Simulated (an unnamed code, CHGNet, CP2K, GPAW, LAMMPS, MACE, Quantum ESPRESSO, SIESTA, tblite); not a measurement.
## Free surface of ionic liquid ethylammonium methanesulfonate at 400 K (95 atoms) in other programs, against a plane-wave reference

Wanted: errors of other methods on free surface of ionic liquid ethylammonium methanesulfonate at 400 K (95 atoms). A plane-wave run serves as the reference.

Program: Quantum ESPRESSO 7.5. Level of theory: Kohn-Sham DFT, PBE, SSSP efficiency 1.3.0 pseudopotentials, plane waves. Results are calculated unless marked as measured.

## Step 1: The structure

The cell holds 95 atoms: 15 C, 5 N, 55 H, 5 S and 15 O. Cell: a = 8.964 Å, b = 8.964 Å, c = 21.783 Å, α = 90.0°, β = 90.0°, γ = 90.0°. 5 ethylammonium, 5 methanesulfonate placed at random, at 1.24 g/cm³, as a film with 10 Å of vacuum; overlaps pushed apart, then 10 ps at 440 K with MMFF94 bonds, angles, torsions, charges and radii (Halgren, J. Comput. Chem. 17, 490 (1996)) in harmonic and 12-6 forms; charges of ions scaled by 0.8. Snapshot after 30 ps at 400 K and fixed volume. Vacuum lies along c.

## Step 2: The reference run

File pw.in:

```
&control
  calculation = 'scf'
  pseudo_dir = './pseudo'
  outdir = './tmp'
  disk_io = 'none'
  tprnfor = .true.
/
&system
  ibrav = 0
  nat = 95
  ntyp = 5
  ecutwfc = 60
  ecutrho = 480
  nosym = .true.
  occupations = 'smearing'
  smearing = 'fd'
  degauss = 0.003675
/
&electrons
  conv_thr = 4.8e-07
  electron_maxstep = 100
  mixing_beta = 0.4
  mixing_mode = 'local-TF'
  diagonalization = 'david'
/
ATOMIC_SPECIES
C 12.011 C.upf
N 14.007 N.upf
H 1.008 H.upf
S 32.060 S.upf
O 15.999 O.upf
CELL_PARAMETERS angstrom
8.96413 0.00000 0.00000
0.00000 8.96413 0.00000
0.00000 0.00000 21.78341
ATOMIC_POSITIONS crystal
C 0.93529 0.00427 0.88490
C 0.81493 0.98161 0.93389
N 0.86473 0.04589 0.99337
H 0.03021 0.94622 0.90124
H 0.89445 0.95273 0.84392
H 0.96616 0.12735 0.88111
H 0.79217 0.86674 0.94762
H 0.70470 0.02968 0.92400
H 0.97595 0.03089 0.00227
H 0.80554 0.00600 0.02985
H 0.84743 0.15763 0.99064
C 0.47130 0.49071 0.00643
[... 79 atom lines left out ...]
O 0.53215 0.84170 0.34040
H 0.71617 0.79088 0.44991
H 0.88112 0.80614 0.40655
H 0.75232 0.95321 0.41334
K_POINTS gamma
```

Launch:

```console
OMP_NUM_THREADS=1 mpirun -np 4 pw.x -in pw.in > output.txt
```

Output:

```text
Program PWSCF
     gamma-point specific algorithms are used
     one sub-group per band group will be used
     scalapack distributed-memory algorithm (size of sub-group:  2*  2 procs)
     Parallelization info
     sticks:   dense  smooth     PW     G-vecs:    dense   smooth      PW
     Min        2739    1367    340               524392   185401   23156
     Max        2742    1370    344               524402   185408   23169
     Sum       10961    5473   1369              2097583   741619   92645
     bravais-lattice index     =            0
     lattice parameter (alat)  =      16.9398  a.u.
     unit-cell volume          =   11812.4167 (a.u.)^3
     number of atoms/cell      =           95
     number of atomic types    =            5
     number of electrons       =       260.00
[... lines left out ...]
     scf convergence threshold =      4.8E-07
[... lines left out ...]
     number of k points=     1  Fermi-Dirac smearing, width (Ry)=  0.0037
[... lines left out ...]
     total energy              =   -1188.86933980 Ry
[... lines left out ...]
     total energy              =   -1187.59511913 Ry
[... lines left out ...]
     total energy              =   -1188.22096851 Ry
[... lines left out ...]
     c_bands:  1 eigenvalues not converged
[... lines left out ...]
     total energy              =   -1188.20990910 Ry
[... lines left out ...]
     total energy              =   -1188.20990967 Ry
     estimated scf accuracy    <       0.00000076 Ry
     iteration # 26     ecut=    60.00 Ry     beta= 0.40
     negative rho (up, down):  7.805E-04 0.000E+00
     End of self-consistent calculation
          k = 0.0000 0.0000 0.0000 ( 46323 PWs)   bands (ev):
   -25.7511 -25.6356 -25.1848 -25.1385 -24.7088 -22.4035 -22.2484 -22.1431
   -21.8109 -21.6357 -21.5816 -21.5519 -21.4034 -21.3144 -21.2709 -21.1663
   -21.0483 -20.9645 -20.8564 -20.4726 -16.2245 -15.9193 -15.9021 -15.7252
[...]
3.3852   3.5090   3.5853   3.6283   3.6953   3.7220   3.7487   3.7744
     3.9040   3.9309   3.9724   4.0946   4.0972   4.1301   4.2233   4.2470
     4.2846   4.3386   4.4763   4.5629
     the Fermi energy is    -0.8084 ev
!    total energy              =   -1188.20990955 Ry
     estimated scf accuracy    <       0.00000026 Ry
     smearing contrib. (-TS)   =      -0.00000000 Ry
     internal energy E=F+TS    =   -1188.20990955 Ry
     The total energy is F=E-TS. E is the sum of the following terms:
     one-electron contribution =   -5793.99744715 Ry
     hartree contribution      =    2965.68835355 Ry
     xc contribution           =    -292.81327387 Ry
     ewald contribution        =    2168.14003063 Ry
     one-center paw contrib.   =    -235.22757272 Ry
     convergence has been achieved in  26 iterations
     negative rho (up, down):  7.805E-04 0.000E+00
     Forces acting on atoms (cartesian axes, Ry/au):
     atom    1 type  1   force =    -0.04156986    0.05852967    0.04336523
     atom    2 type  1   force =    -0.00747397   -0.01102588    0.02515176
     atom    3 type  2   force =    -0.02567752   -0.00738103   -0.01407622
[...]
atom   94 type  3   force =     0.05443800   -0.01400324    0.00183291
     atom   95 type  3   force =     0.00626022    0.00245278   -0.01451788
     Total force =     0.794405     Total SCF correction =     0.000978
     Message from routine punch:
     Nothing written, as per user request (disk_io='none')
```

The job ended after 4.5 min (4 MPI ranks of Arm Neoverse V2, shared host; peak memory 4.3 GiB; 18 min of CPU time).

Banners, paths, timers and routine set-up lines are dropped from the logs unmarked, and long logs keep their key lines alone; longer cuts are marked.

Numbers from this run:

```
r.m.s. force component                           : 1.21 eV/Å
longest force                                    : 6.85 eV/Å
gap (highest filled to lowest empty level) : 4.425 eV
```

## Step 3: The other programs

The programs:
- CHGNet: machine-learned potential, published weights.
- GPAW 26.7.0: PAW with atomic orbitals (LCAO), plane waves or a real-space grid of spacing h.
- MACE: machine-learned potential, published weights.
- Quantum ESPRESSO 7.5: plane waves; labels (QE) give functional, pseudopotential set and cutoffs of waves/density.
- SIESTA 5.4.2: numerical atomic orbitals, whose automatically made sets are far from complete, with PseudoDojo norm-conserving potentials that we converted to its format (checked against plane waves on the same files for H, C, O, Si, Ge and Ca alone); labels give functional, basis size, energy shift and mesh cutoff.
- tblite 0.8.0: extended tight binding, driven from Python.

All use the same cell and atoms; the electronic-structure runs use the same k-mesh, and an electronic temperature of 580 K (0.05 eV) where levels are smeared.

Differences are against the plane-wave reference, forces as r.m.s. over components; share is that over the reference's r.m.s. force, slope the least-squares factor from reference forces to these. Total energies of different programs have different zeros and aren't compared.

| run | Δ force, r.m.s. (meV/Å) | share (%) | slope | Δ gap (eV) | cores | CPU time | memory (GiB) |
| --- | --- | --- | --- | --- | --- | --- | --- |
| reference | - | - | - | - | 4 | 18 min | 4.3 |
| CHGNet 0.3.0 potential | 195 | 16.1 | 0.894 | - | 1 | - | - |
| CHGNet r2SCAN potential | 358 | 29.6 | 0.767 | - | 1 | - | - |
| GPAW LDA, LCAO dzp, h 0.18 Å | 537 | 44.4 | 1.211 | 0.574 | 1 | - | - |
| GPAW PBE, LCAO dzp, h 0.18 Å | 537 | 44.4 | 1.254 | 0.719 | 1 | - | - |
| GPAW PBE, LCAO sz(dzp), h 0.18 Å (coarse) | 3868 | 320 | 2.519 | -0.292 | 1 | - | - |
| GPAW PBE, LCAO szp(dzp), h 0.18 Å (coarse) | 1487 | 123 | 1.309 | 0.0729 | 1 | - | - |
| MACE MP-0b2 small potential | 136 | 11.3 | 0.931 | - | 1 | - | - |
| QE PBE+D3(BJ), sssp-1.3.0-efficiency, 60/480 Ry | 10.6 | 0.872 | 0.999 | 0 | 4 | 17 min | 4.3 |
| SIESTA PBE, DZP, shift 0.01 Ry, mesh 500 Ry | 408 | 33.7 | 1.169 | 0.821 | 2 | - | - |
| SIESTA PBE, DZP, shift 0.02 Ry, mesh 500 Ry | 362 | 29.9 | 1.118 | 0.955 | 2 | - | - |
| tblite GFN1-xTB | 238 | 19.7 | 0.899 | - | 1 | - | - |
| tblite GFN2-xTB | 325 | 26.9 | 0.819 | - | 1 | - | - |

Rows marked coarse were listed beforehand as settings not expected to be converged; some can still land near the reference.

CPU time is summed over cores on a shared host, where runs went side by side, so it is rough. Memory under MPI is the largest rank's times the ranks.

Runs without a result: CP2K PBE, TZV2P-UZH, 600/50 Ry, OT DIIS (not converged, the SCF not settling).

Mean charges by element (e), by run and scheme:

| run | scheme | C | N | H | S | O |
| --- | --- | --- | --- | --- | --- | --- |
| SIESTA PBE, DZP, shift 0.01 Ry, mesh 500 Ry | Hirshfeld | -0.06 | +0.02 | +0.05 | +0.39 | -0.25 |
| SIESTA PBE, DZP, shift 0.02 Ry, mesh 500 Ry | Hirshfeld | -0.03 | +0.06 | +0.04 | +0.38 | -0.25 |
| tblite GFN1-xTB | Mulliken | -0.02 | -0.26 | +0.11 | +0.58 | -0.49 |
| tblite GFN2-xTB | Mulliken | -0.09 | -0.17 | +0.12 | +1.08 | -0.64 |

## Step 4: What came out

```
reference r.m.s. force component                       : 1.21 eV/Å
nearest in forces                                      : QE PBE+D3(BJ), sssp-1.3.0-efficiency, 60/480 Ry, 0.87 %
farthest in forces                                     : GPAW PBE, LCAO sz(dzp), h 0.18 Å (coarse), 320 %
```

The PBE runs in local orbitals, coarse settings apart, differ by 30 % (SIESTA PBE, DZP, shift 0.02 Ry, mesh 500 Ry) to 44 % (GPAW PBE, LCAO dzp, h 0.18 Å); basis, grid and potentials can all enter. Tight binding differs by 20 % (tblite GFN1-xTB) to 27 % (tblite GFN2-xTB); it is another model, with fitted parameters of its own, and the xTB methods hold dispersion. Machine-learned potentials differ by 11 % (MACE MP-0b2 small potential) to 30 % (CHGNet r2SCAN potential); they were trained on other programs' data, some at another functional. In the reference's own program, potentials and cutoffs, a change of model alone moves forces by 0.87 % (QE PBE+D3(BJ), sssp-1.3.0-efficiency, 60/480 Ry). Other rows with another functional or a dispersion term differ by 44 % (GPAW LDA, LCAO dzp, h 0.18 Å), which mixes the change of model with differences of basis and potentials. Runs with settings chosen to be coarse differ by 123 % (GPAW PBE, LCAO szp(dzp), h 0.18 Å) to 320 % (GPAW PBE, LCAO sz(dzp), h 0.18 Å), their programs' other errors included. GPAW PBE, LCAO dzp, h 0.18 Å stiffens the forces by a factor of 1.25 while following their directions (correlation 0.960). At the same functional, gaps differ from the reference's 4.43 eV by between -0.29 and +0.95 eV. A likely cause of the wide gaps: compact atomic orbitals describe empty levels worse than filled ones. Charges hang on model, scheme and program or settings: among these rows the mean for S runs from +0.38 to +1.08 e. In the reference: filled and empty levels are parted by 4.43 eV (on the run's k-points); a semilocal functional tends to put such gaps too low. Periodic xTB results under one method name differ between programs and library versions. With short bonds to hydrogen, sets of potentials differ among themselves by several per cent in forces even at converged cutoffs, so the reference isn't exact here either. Machine-learned potentials mimic data converged in k, so the reference's own k-point error enters their differences. The network of contacts between molecules at the start is that of the classical potential that made the cell, and needn't be the one that DFT or experiment would give. The reference's PBE has no dispersion term, which matters for the binding between molecules or layers. The electronic-structure runs sample only Γ, in a cell whose shortest periodic width is 9 Å.

[Also dropped from logs without a mark: logging warnings of Python, and SIESTA's first energy breakdown and zero terms.]

[Logs are printed without paths, hosts, clocks, repeated set-up lines and the standing remarks that a program may print on its own settings, such as how far it seeks lower states.]

[Hosts, paths, dates, database ids (printed as entryN), source tags and the programs' standing remarks are cut or masked in the printed files.]

[The MMFF94 radii named for the starting cell were scaled by 0.96; in molecules described by MMFF94, hydrogen bound to N, O or S took a small fixed 12-6 site in their place.]
